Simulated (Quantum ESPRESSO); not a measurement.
# SrMn2As2: spin-resolved density of states

Where do the states of the two spins of SrMn2As2 lie?

Program: Quantum ESPRESSO 7.5. Level of theory: PBE; plane waves with GBRV 1.5 PBE potentials, no spin-orbit coupling. Results are calculated unless marked as measured.

**1. The starting structure**

It takes space group P-3m1 (No. 164, trigonal). Conventional cell: a = 4.076 Å, b = 4.076 Å, c = 7.351 Å, α = 90.00°, β = 90.00°, γ = 120.00°. Sr has 6 As at 3.14 Å nearest. Nearest to Mn lie 4 As at 2.43 to 2.48 Å. Nearest to As lie 4 Mn at 2.43 to 2.48 Å and 3 Sr at 3.14 Å. Farther neighbours are not listed.

The cell comes from Materials Project 2023-11-01, a database of computed structures, and need not be the stable phase.

**2. The magnetic state**

This state came out lowest in a comparison of starts that is told elsewhere.

The input, pw.in:

```
&CONTROL
  calculation = 'scf'
  prefix = 'pwscf'
  outdir = './tmp'
  pseudo_dir = './pseudo'
  disk_io = 'low'
  tprnfor = .true.
  tstress = .true.
/
&SYSTEM
  ibrav = 0
  celldm(1) = 8
  nat = 5
  ntyp = 4
  ecutwfc = 40
  ecutrho = 280
  nbnd = 38
  occupations = 'smearing'
  smearing = 'fd'
  degauss = 0.00734986
  nspin = 2
  starting_magnetization(1) = 0
  starting_magnetization(2) = 0.2333
  starting_magnetization(3) = -0.2333
  starting_magnetization(4) = 0
/
&ELECTRONS
  conv_thr = 1d-08
  electron_maxstep = 150
  mixing_beta = 0.3
/
ATOMIC_SPECIES
Sr     87.6200 sr_pbe_v1.uspp.F.UPF
Mn1    54.9380 mn_pbe_v1.5.uspp.F.UPF
Mn2    54.9380 mn_pbe_v1.5.uspp.F.UPF
As     74.9216 as_pbe_v1.uspp.F.UPF
CELL_PARAMETERS alat
   0.9628886845732    0.0000000000000    0.0000000000000
  -0.4814443422984    0.8338860618582    0.0000000000000
   0.0000000000000    0.0000000000000    1.7365324055280
ATOMIC_POSITIONS crystal
Sr      0.0000000000    0.0000000000    0.0000000000
Mn1     0.6666666700    0.3333333300    0.3876830000
Mn2     0.3333333300    0.6666666700    0.6123170000
As      0.6666666700    0.3333333300    0.7179570000
As      0.3333333300    0.6666666700    0.2820430000
K_POINTS automatic
8 8 4 0 0 0
```

Launch:

```console
OMP_NUM_THREADS=1 mpirun -n 4 pw.x -nk 4 -in pw.in > pw.out
```

What it wrote:

```text
Program PWSCF v.7.5 starts

     Message from routine setup:
     using ibrav=0 with symmetry is DISCOURAGED, use correct ibrav instead

     K-points division:     npool     =       4
     Subspace diagonalization in iterative solution of the eigenvalue problem:

     bravais-lattice index     =            0
     lattice parameter (alat)  =       8.0000  a.u.
     unit-cell volume          =     713.8972 (a.u.)^3
     number of atoms/cell      =            5
     number of atomic types    =            4
     number of electrons       =        50.00
     number of Kohn-Sham states=           38
     kinetic-energy cutoff     =      40.0000  Ry
     charge density cutoff     =     280.0000  Ry
     scf convergence threshold =      1.0E-08
     mixing beta               =       0.3000
     number of iterations used =            8  plain     mixing
     Exchange-correlation= SLA  PW   PBE  PBE
                           (   1   4   3   4   0   0   0)

     celldm(1)=   8.000000  celldm(2)=   0.000000  celldm(3)=   0.000000
     celldm(4)=   0.000000  celldm(5)=   0.000000  celldm(6)=   0.000000

     crystal axes: (cart. coord. in units of alat)
               a(1) = (   0.962889   0.000000   0.000000 )
               a(2) = (  -0.481444   0.833886   0.000000 )
               a(3) = (   0.000000   0.000000   1.736532 )

     reciprocal axes: (cart. coord. in units 2 pi/alat)
               b(1) = (  1.038542  0.599602 -0.000000 )
               b(2) = (  0.000000  1.199205  0.000000 )
               b(3) = (  0.000000 -0.000000  0.575860 )

     PseudoPot. # 1 for Sr read from file:
     sr_pbe_v1.uspp.F.UPF
     Pseudo is Ultrasoft + core correction, Zval = 10.0

     PseudoPot. # 2 for Mn read from file:
     mn_pbe_v1.5.uspp.F.UPF
     Pseudo is Ultrasoft + core correction, Zval = 15.0

     PseudoPot. # 3 for Mn read from file:
     mn_pbe_v1.5.uspp.F.UPF
     Pseudo is Ultrasoft + core correction, Zval = 15.0

     PseudoPot. # 4 for As read from file:
     as_pbe_v1.uspp.F.UPF
     Pseudo is Ultrasoft + core correction, Zval =  5.0

     atomic species   valence    mass     pseudopotential
     Sr               10.00    87.62000     Sr( 1.00)
     Mn1              15.00    54.93800     Mn( 1.00)
     Mn2              15.00    54.93800     Mn( 1.00)
     As                5.00    74.92160     As( 1.00)

     Starting magnetic structure
     atomic species   magnetization
     Sr              0.000
     Mn1             0.233
     Mn2            -0.233
     As              0.000

      6 Sym. Ops. (no inversion) found

   Cartesian axes

     site n.     atom                  positions (alat units)
         1        Sr     tau(   1) = (   0.0000000   0.0000000   0.0000000  )
         2        Mn1    tau(   2) = (   0.4814443   0.2779620   0.6732241  )
         3        Mn2    tau(   3) = (  -0.0000000   0.5559240   1.0633083  )
         4        As     tau(   4) = (   0.4814443   0.2779620   1.2467556  )
         5        As     tau(   5) = (  -0.0000000   0.5559240   0.4897768  )

     number of k points=    35  Fermi-Dirac smearing, width (Ry)=  0.0073
                       cart. coord. in units 2pi/alat
        k(    1) = (   0.0000000   0.0000000   0.0000000), wk =   0.0039062
        k(    2) = (   0.0000000   0.0000000   0.1439651), wk =   0.0078125
        k(    3) = (   0.0000000   0.0000000  -0.2879301), wk =   0.0039062
        k(    4) = (   0.0000000   0.1499006   0.0000000), wk =   0.0234375
        k(    5) = (   0.0000000   0.1499006   0.1439651), wk =   0.0234375
        [... 30 further k-points ...]

     Dense  grid:    56575 G-vectors     FFT dimensions: (  45,  45,  75)

     Smooth grid:    24427 G-vectors     FFT dimensions: (  32,  32,  60)

     Check: negative core charge=   -0.000020
     Generating pointlists ...
     new r_m :   0.3056 (alat units)  2.4450 (a.u.) for type    1
     new r_m :   0.2366 (alat units)  1.8927 (a.u.) for type    2
     new r_m :   0.2366 (alat units)  1.8927 (a.u.) for type    3
     new r_m :   0.2366 (alat units)  1.8927 (a.u.) for type    4

     Initial potential from superposition of free atoms

     starting charge      48.9657, renormalised to      50.0000

     negative rho (up, down):  3.229E-02 3.229E-02
     Starting wfcs are   47 randomized atomic wfcs

     Self-consistent Calculation

     iteration #  1     ecut=    40.00 Ry     beta= 0.30
     Davidson diagonalization with overlap
     ethr =  1.00E-02,  avg # of iterations =  2.7

     negative rho (up, down):  3.207E-02 3.207E-02

     total energy              =    -573.01776686 Ry
     estimated scf accuracy    <       1.37748957 Ry

     total magnetization       =     0.00 Bohr mag/cell
     absolute magnetization    =     7.03 Bohr mag/cell

     iteration #  2     ecut=    40.00 Ry     beta= 0.30
     Davidson diagonalization with overlap
     ethr =  2.75E-03,  avg # of iterations =  2.0

     negative rho (up, down):  3.206E-02 3.206E-02

     total energy              =    -573.14156603 Ry
     estimated scf accuracy    <       0.88773729 Ry

     total magnetization       =    -0.00 Bohr mag/cell
     absolute magnetization    =     6.56 Bohr mag/cell

     [... further iterations left out ...]

     iteration # 14     ecut=    40.00 Ry     beta= 0.30
     Davidson diagonalization with overlap
     ethr =  1.49E-10,  avg # of iterations =  2.1

     negative rho (up, down):  3.280E-02 3.280E-02

     total energy              =    -573.31187226 Ry
     estimated scf accuracy    <       0.00000002 Ry

     total magnetization       =    -0.00 Bohr mag/cell
     absolute magnetization    =     7.70 Bohr mag/cell

     iteration # 15     ecut=    40.00 Ry     beta= 0.30
     Davidson diagonalization with overlap
     ethr =  4.20E-11,  avg # of iterations =  2.2

     negative rho (up, down):  3.280E-02 3.280E-02

     Magnetic moment per site  (integrated on atomic sphere of radius R)
     atom   1 (R=0.306)  charge=  8.1398  magn= -0.0000
     atom   2 (R=0.237)  charge= 13.0746  magn=  3.3286
     atom   3 (R=0.237)  charge= 13.0747  magn= -3.3286
     atom   4 (R=0.237)  charge=  2.7291  magn=  0.0184
     atom   5 (R=0.237)  charge=  2.7291  magn= -0.0184

     End of self-consistent calculation

     [... lines left out ...]
     the Fermi energy is     9.8949 ev

!    total energy              =    -573.31187227 Ry
     estimated scf accuracy    <          1.6E-09 Ry
     smearing contrib. (-TS)   =      -0.00524170 Ry
     internal energy E=F+TS    =    -573.30663056 Ry

     The total energy is F=E-TS. E is the sum of the following terms:
     one-electron contribution =    -358.44337098 Ry
     hartree contribution      =     196.34965718 Ry
     xc contribution           =    -134.96974690 Ry
     ewald contribution        =    -276.24316987 Ry

     total magnetization       =     0.00 Bohr mag/cell
     absolute magnetization    =     7.70 Bohr mag/cell

     convergence has been achieved in  15 iterations

     negative rho (up, down):  3.280E-02 3.280E-02

     Forces acting on atoms (cartesian axes, Ry/au):

     atom    1 type  1   force =     0.00000000    0.00000000    0.00000105
     atom    2 type  2   force =     0.00000000    0.00000000    0.00826101
     atom    3 type  3   force =     0.00000000   -0.00000000   -0.00826276
     atom    4 type  4   force =     0.00000000    0.00000000    0.01188853
     atom    5 type  4   force =     0.00000000    0.00000000   -0.01188783

     Total force =     0.020474     Total SCF correction =     0.000158

     Computing stress (Cartesian axis) and pressure

     negative rho (up, down):  3.280E-02 3.280E-02
          total   stress  (Ry/bohr**3)                   (kbar)     P=       36.89
   0.00033737   0.00000000   0.00000000           49.63        0.00        0.00
   0.00000000   0.00033737  -0.00000000            0.00       49.63       -0.00
   0.00000000   0.00000000   0.00007758            0.00        0.00       11.41

=------------------------------------------------------------------------------=
   JOB DONE.
=------------------------------------------------------------------------------=
```

The job ended after 64 s (4 MPI ranks of Arm Neoverse V1, shared host; peak memory 0.66 GiB; 4.3 min of CPU time).

Spin moment in the atom's sphere by atom:

| atom | spin moment in the atom's sphere (μB) |
| --- | --- |
| Sr1 | 0.00 |
| Mn2 | 3.33 |
| Mn3 | -3.33 |
| As4 | 0.02 |
| As5 | -0.02 |

This step gave:

```yaml
smearing_term_ts: 0.07132 eV
pressure: 3.689 GPa
magnetization: 0 μB
absolute_magnetization: 7.696 μB
final_state: antiferromagnetic
```

**3. Projected density of states**

The input, projwfc.in:

```
&PROJWFC
  prefix = 'pwscf'
  outdir = './tmp'
  filpdos = 'pdos'
  ngauss = 0
  degauss = 0.01
  DeltaE = 0.05
  Emin = 0.89
  Emax = 14.89
/
```

Launch:

```console
OMP_NUM_THREADS=1 mpirun -n 4 projwfc.x -nk 4 -in projwfc.in > projwfc.out
```

What it wrote:

```text
[banner, memory and clock lines left out]
Program PROJWFC v.7.5 starts

     [... lines left out ...]
     IMPORTANT: XC functional enforced from input :
     Exchange-correlation= PBE
                           (   1   4   3   4   0   0   0)
     Any further DFT definition will be discarded
     Please, verify this is what you really want

     G-vector sticks info

     Check: negative core charge=   -0.000020

     negative rho (up, down):  3.280E-02 3.280E-02

     Gaussian broadening (read from input): ngauss,degauss=   0    0.010000

     Calling projwave ....

  Problem Sizes
  natomwfc =           47
  nbnd     =           38
  nkstot   =           70
  npwx     =         3088
  nkb      =           90

     Atomic states used for projection
     (read from pseudopotential files):

     state #   1: atom   1 (Sr ), wfc  1 (l=0 m= 1)
     state #   2: atom   1 (Sr ), wfc  2 (l=1 m= 1)
     state #   3: atom   1 (Sr ), wfc  2 (l=1 m= 2)
     state #   4: atom   1 (Sr ), wfc  2 (l=1 m= 3)
     state #   5: atom   1 (Sr ), wfc  3 (l=2 m= 1)
     state #   6: atom   1 (Sr ), wfc  3 (l=2 m= 2)
     state #   7: atom   1 (Sr ), wfc  3 (l=2 m= 3)
     state #   8: atom   1 (Sr ), wfc  3 (l=2 m= 4)
     state #   9: atom   1 (Sr ), wfc  3 (l=2 m= 5)
     state #  10: atom   1 (Sr ), wfc  4 (l=0 m= 1)
     state #  11: atom   1 (Sr ), wfc  5 (l=1 m= 1)
     state #  12: atom   1 (Sr ), wfc  5 (l=1 m= 2)
     state #  13: atom   1 (Sr ), wfc  5 (l=1 m= 3)
     state #  14: atom   2 (Mn1), wfc  1 (l=0 m= 1)
     state #  15: atom   2 (Mn1), wfc  2 (l=1 m= 1)
     state #  16: atom   2 (Mn1), wfc  2 (l=1 m= 2)
     state #  17: atom   2 (Mn1), wfc  2 (l=1 m= 3)
     state #  18: atom   2 (Mn1), wfc  3 (l=0 m= 1)
     state #  19: atom   2 (Mn1), wfc  4 (l=2 m= 1)
     state #  20: atom   2 (Mn1), wfc  4 (l=2 m= 2)
     state #  21: atom   2 (Mn1), wfc  4 (l=2 m= 3)
     state #  22: atom   2 (Mn1), wfc  4 (l=2 m= 4)
     state #  23: atom   2 (Mn1), wfc  4 (l=2 m= 5)
     state #  24: atom   2 (Mn1), wfc  5 (l=1 m= 1)
     state #  25: atom   2 (Mn1), wfc  5 (l=1 m= 2)
     state #  26: atom   2 (Mn1), wfc  5 (l=1 m= 3)
     state #  27: atom   3 (Mn2), wfc  1 (l=0 m= 1)
     state #  28: atom   3 (Mn2), wfc  2 (l=1 m= 1)
     state #  29: atom   3 (Mn2), wfc  2 (l=1 m= 2)
     state #  30: atom   3 (Mn2), wfc  2 (l=1 m= 3)
     state #  31: atom   3 (Mn2), wfc  3 (l=0 m= 1)
     state #  32: atom   3 (Mn2), wfc  4 (l=2 m= 1)
     state #  33: atom   3 (Mn2), wfc  4 (l=2 m= 2)
     state #  34: atom   3 (Mn2), wfc  4 (l=2 m= 3)
     state #  35: atom   3 (Mn2), wfc  4 (l=2 m= 4)
     state #  36: atom   3 (Mn2), wfc  4 (l=2 m= 5)
     state #  37: atom   3 (Mn2), wfc  5 (l=1 m= 1)
     state #  38: atom   3 (Mn2), wfc  5 (l=1 m= 2)
     state #  39: atom   3 (Mn2), wfc  5 (l=1 m= 3)
     state #  40: atom   4 (As ), wfc  1 (l=0 m= 1)
     state #  41: atom   4 (As ), wfc  2 (l=1 m= 1)
     state #  42: atom   4 (As ), wfc  2 (l=1 m= 2)
     state #  43: atom   4 (As ), wfc  2 (l=1 m= 3)
     state #  44: atom   5 (As ), wfc  1 (l=0 m= 1)
     state #  45: atom   5 (As ), wfc  2 (l=1 m= 1)
     state #  46: atom   5 (As ), wfc  2 (l=1 m= 2)
     state #  47: atom   5 (As ), wfc  2 (l=1 m= 3)

 [... projections of the bands left out ...]

Lowdin Charges:

     Atom #   1: total charge =  10.2688, s =  2.1475, p =  6.6522, d =  1.4692,
                 spin up      =   5.1344, s =  1.0737,
                 spin up      =   5.1344, p =  3.3261, pz=  1.1047, px=  1.1107, py=  1.1107,
                 spin up      =   5.1344, d =  0.7346, dz2=  0.1087, dxz=  0.1734, dyz=  0.1734, dx2-y2=  0.1395, dxy=  0.1395,
                 spin down    =   5.1344, s =  1.0737,
                 spin down    =   5.1344, p =  3.3261, pz=  1.1047, px=  1.1107, py=  1.1107,
                 spin down    =   5.1344, d =  0.7346, dz2=  0.1087, dxz=  0.1734, dyz=  0.1734, dx2-y2=  0.1395, dxy=  0.1395,
                 polarization =  -0.0000, s = -0.0000, p = -0.0000, d = -0.0000,
     Atom #   2: total charge =  15.2080, s =  2.3769, p =  7.2175, d =  5.6136,
                 spin up      =   9.5179, s =  1.2234,
                 spin up      =   9.5179, p =  3.6865, pz=  1.2289, px=  1.2288, py=  1.2288,
                 spin up      =   9.5179, d =  4.6080, dz2=  0.9234, dxz=  0.9036, dyz=  0.9036, dx2-y2=  0.9387, dxy=  0.9387,
                 spin down    =   5.6901, s =  1.1535,
                 spin down    =   5.6901, p =  3.5311, pz=  1.1903, px=  1.1704, py=  1.1704,
                 spin down    =   5.6901, d =  1.0055, dz2=  0.2529, dxz=  0.2341, dyz=  0.2341, dx2-y2=  0.1422, dxy=  0.1422,
                 polarization =   3.8278, s =  0.0699, p =  0.1554, d =  3.6025,
     Atom #   3: total charge =  15.2080, s =  2.3769, p =  7.2175, d =  5.6136,
                 spin up      =   5.6901, s =  1.1535,
                 spin up      =   5.6901, p =  3.5311, pz=  1.1903, px=  1.1704, py=  1.1704,
                 spin up      =   5.6901, d =  1.0055, dz2=  0.2529, dxz=  0.2341, dyz=  0.2341, dx2-y2=  0.1422, dxy=  0.1422,
                 spin down    =   9.5179, s =  1.2234,
                 spin down    =   9.5179, p =  3.6865, pz=  1.2289, px=  1.2288, py=  1.2288,
                 spin down    =   9.5179, d =  4.6080, dz2=  0.9234, dxz=  0.9036, dyz=  0.9036, dx2-y2=  0.9387, dxy=  0.9387,
                 polarization =  -3.8278, s = -0.0699, p = -0.1554, d = -3.6025,
     Atom #   4: total charge =   4.6195, s =  1.2223, p =  3.3972, d =  0.0000,
                 spin up      =   2.3428, s =  0.6125,
                 spin up      =   2.3428, p =  1.7303, pz=  0.5456, px=  0.5924, py=  0.5924,
                 spin up      =   2.3428, d =  0.0000, dz2=  0.0000, dxz=  0.0000, dyz=  0.0000, dx2-y2=  0.0000, dxy=  0.0000,
                 spin down    =   2.2767, s =  0.6098,
                 spin down    =   2.2767, p =  1.6669, pz=  0.5974, px=  0.5348, py=  0.5348,
                 spin down    =   2.2767, d =  0.0000, dz2=  0.0000, dxz=  0.0000, dyz=  0.0000, dx2-y2=  0.0000, dxy=  0.0000,
                 polarization =   0.0661, s =  0.0026, p =  0.0634, d =  0.0000,
     Atom #   5: total charge =   4.6195, s =  1.2223, p =  3.3972, d =  0.0000,
                 spin up      =   2.2767, s =  0.6098,
                 spin up      =   2.2767, p =  1.6669, pz=  0.5974, px=  0.5348, py=  0.5348,
                 spin up      =   2.2767, d =  0.0000, dz2=  0.0000, dxz=  0.0000, dyz=  0.0000, dx2-y2=  0.0000, dxy=  0.0000,
                 spin down    =   2.3428, s =  0.6125,
                 spin down    =   2.3428, p =  1.7303, pz=  0.5456, px=  0.5924, py=  0.5924,
                 spin down    =   2.3428, d =  0.0000, dz2=  0.0000, dxz=  0.0000, dyz=  0.0000, dx2-y2=  0.0000, dxy=  0.0000,
                 polarization =  -0.0661, s = -0.0026, p = -0.0634, d =  0.0000,
     Spilling Parameter:   0.0015
```

Wall time 2.9 s (4 MPI ranks); peak memory 0.29 GiB; 12 s of CPU time.

The density of states has structure finer than the step of the table below, so its rows give means over 0.5 eV, whole bins alone (the curve runs from -9.00 to 5.05 eV). Peaks (eV: height): up -3.60: 4.79, -3.00: 3.81, -2.05: 4.3, 1.05: 4.53; down -3.60: 4.79, -3.05: 3.82, -2.05: 4.3, 1.05: 4.53; Sr1 p up = Sr1 p down -4.60: 0.122, -3.60: 0.0684, 3.65: 0.149, 4.80: 0.0963; Mn2 d up = Mn3 d down -3.55: 2.27, -3.00: 1.82, -2.10: 2.13, -1.20: 1.32; Mn2 d down = Mn3 d up -2.00: 0.539, -1.15: 0.525, 1.05: 3.14, 1.95: 1.42.

Gaussian broadening of 0.136 eV on the SCF mesh. The density of states by energy, zero at the Fermi level; means over each step; values in states/eV/cell:

| energy (eV) | up | down | Sr1 p up = Sr1 p down | Mn2 d up = Mn3 d down | Mn2 d down = Mn3 d up | As4 p up | As4 p down |
| --- | --- | --- | --- | --- | --- | --- | --- |
| -6.0 | 0 | 0 | 0 | 0 | 0 | 0 | 0 |
| -5.5 | 0.0160 | 0.0160 | 1.2e-4 | 0.00144 | 5.1e-4 | 0.00218 | 0.00534 |
| -5.0 | 1.28 | 1.28 | 0.0272 | 0.151 | 0.0409 | 0.187 | 0.393 |
| -4.5 | 2.39 | 2.39 | 0.0827 | 0.471 | 0.0732 | 0.473 | 0.560 |
| -4.0 | 1.31 | 1.31 | 0.0162 | 0.554 | 0.0469 | 0.167 | 0.321 |
| -3.5 | 3.69 | 3.69 | 0.0498 | 1.71 | 0.137 | 0.699 | 0.619 |
| -3.0 | 3.30 | 3.30 | 0.0428 | 1.54 | 0.197 | 0.721 | 0.338 |
| -2.5 | 1.72 | 1.72 | 0.0232 | 1.08 | 0.0806 | 0.188 | 0.105 |
| -2.0 | 3.36 | 3.36 | 0.0291 | 1.69 | 0.403 | 0.669 | 0.138 |
| -1.5 | 1.76 | 1.76 | 0.0245 | 0.811 | 0.207 | 0.147 | 0.210 |
| -1.0 | 2.16 | 2.16 | 0.0202 | 0.862 | 0.411 | 0.106 | 0.381 |
| -0.5 | 0.626 | 0.626 | 0.00315 | 0.188 | 0.174 | 0.0153 | 0.137 |
| 0.0 | 1.08 | 1.08 | 0.0129 | 0.122 | 0.559 | 0.00955 | 0.0851 |
| 0.5 | 1.90 | 1.90 | 0.0248 | 0.0902 | 1.30 | 0.0273 | 0.0518 |
| 1.0 | 3.56 | 3.56 | 0.0233 | 0.174 | 2.45 | 0.0673 | 0.213 |
| 1.5 | 1.62 | 1.62 | 0.0121 | 0.0634 | 1.03 | 0.0590 | 0.0786 |
| 2.0 | 1.88 | 1.88 | 0.0167 | 0.0824 | 1.08 | 0.165 | 0.102 |
| 2.5 | 1.04 | 1.04 | 0.0170 | 0.0287 | 0.378 | 0.109 | 0.0524 |
| 3.0 | 1.39 | 1.39 | 0.0458 | 0.0393 | 0.256 | 0.0916 | 0.0859 |
| 3.5 | 1.56 | 1.56 | 0.0999 | 0.0357 | 0.221 | 0.0999 | 0.0945 |
| 4.0 | 1.60 | 1.60 | 0.0704 | 0.0232 | 0.119 | 0.0850 | 0.0870 |
| 4.5 | 2.17 | 2.17 | 0.0502 | 0.0235 | 0.135 | 0.0783 | 0.0637 |

**4. Summary of results**

| Item | Value |
| --- | --- |
| state | antiferromagnetic |
| largest moment in a sphere | 3.33 μB |

The most distinct maxima of the density of states (up) lie at -4.65, -3.60, -3.00, -2.05 and 1.05 eV, the highest at -3.60 eV. These are Kohn–Sham states without spin–orbit coupling, on the mesh of the self-consistent run. The moments are opposed on like sites, so the totals of the two spins are equal and the projections on single atoms show the splitting. Energies are free energies at an electronic temperature of 1160 K, which lowers moments and differences where the moments are itinerant.

[Logs and program files are shortened in this print: banners, set-up blocks, solver, clock and traceback lines can be left out without a mark of their own.]

[Logs are printed without paths, hosts, clocks, repeated set-up lines and the standing remarks that a program may print on its own settings, such as how far it seeks lower states.]

[Hosts, paths, dates, database ids (printed as entryN), source tags and the programs' standing remarks are cut or masked in the printed files.]

[Where a cell is said to come from a database of computed structures, the database is the Materials Project.]
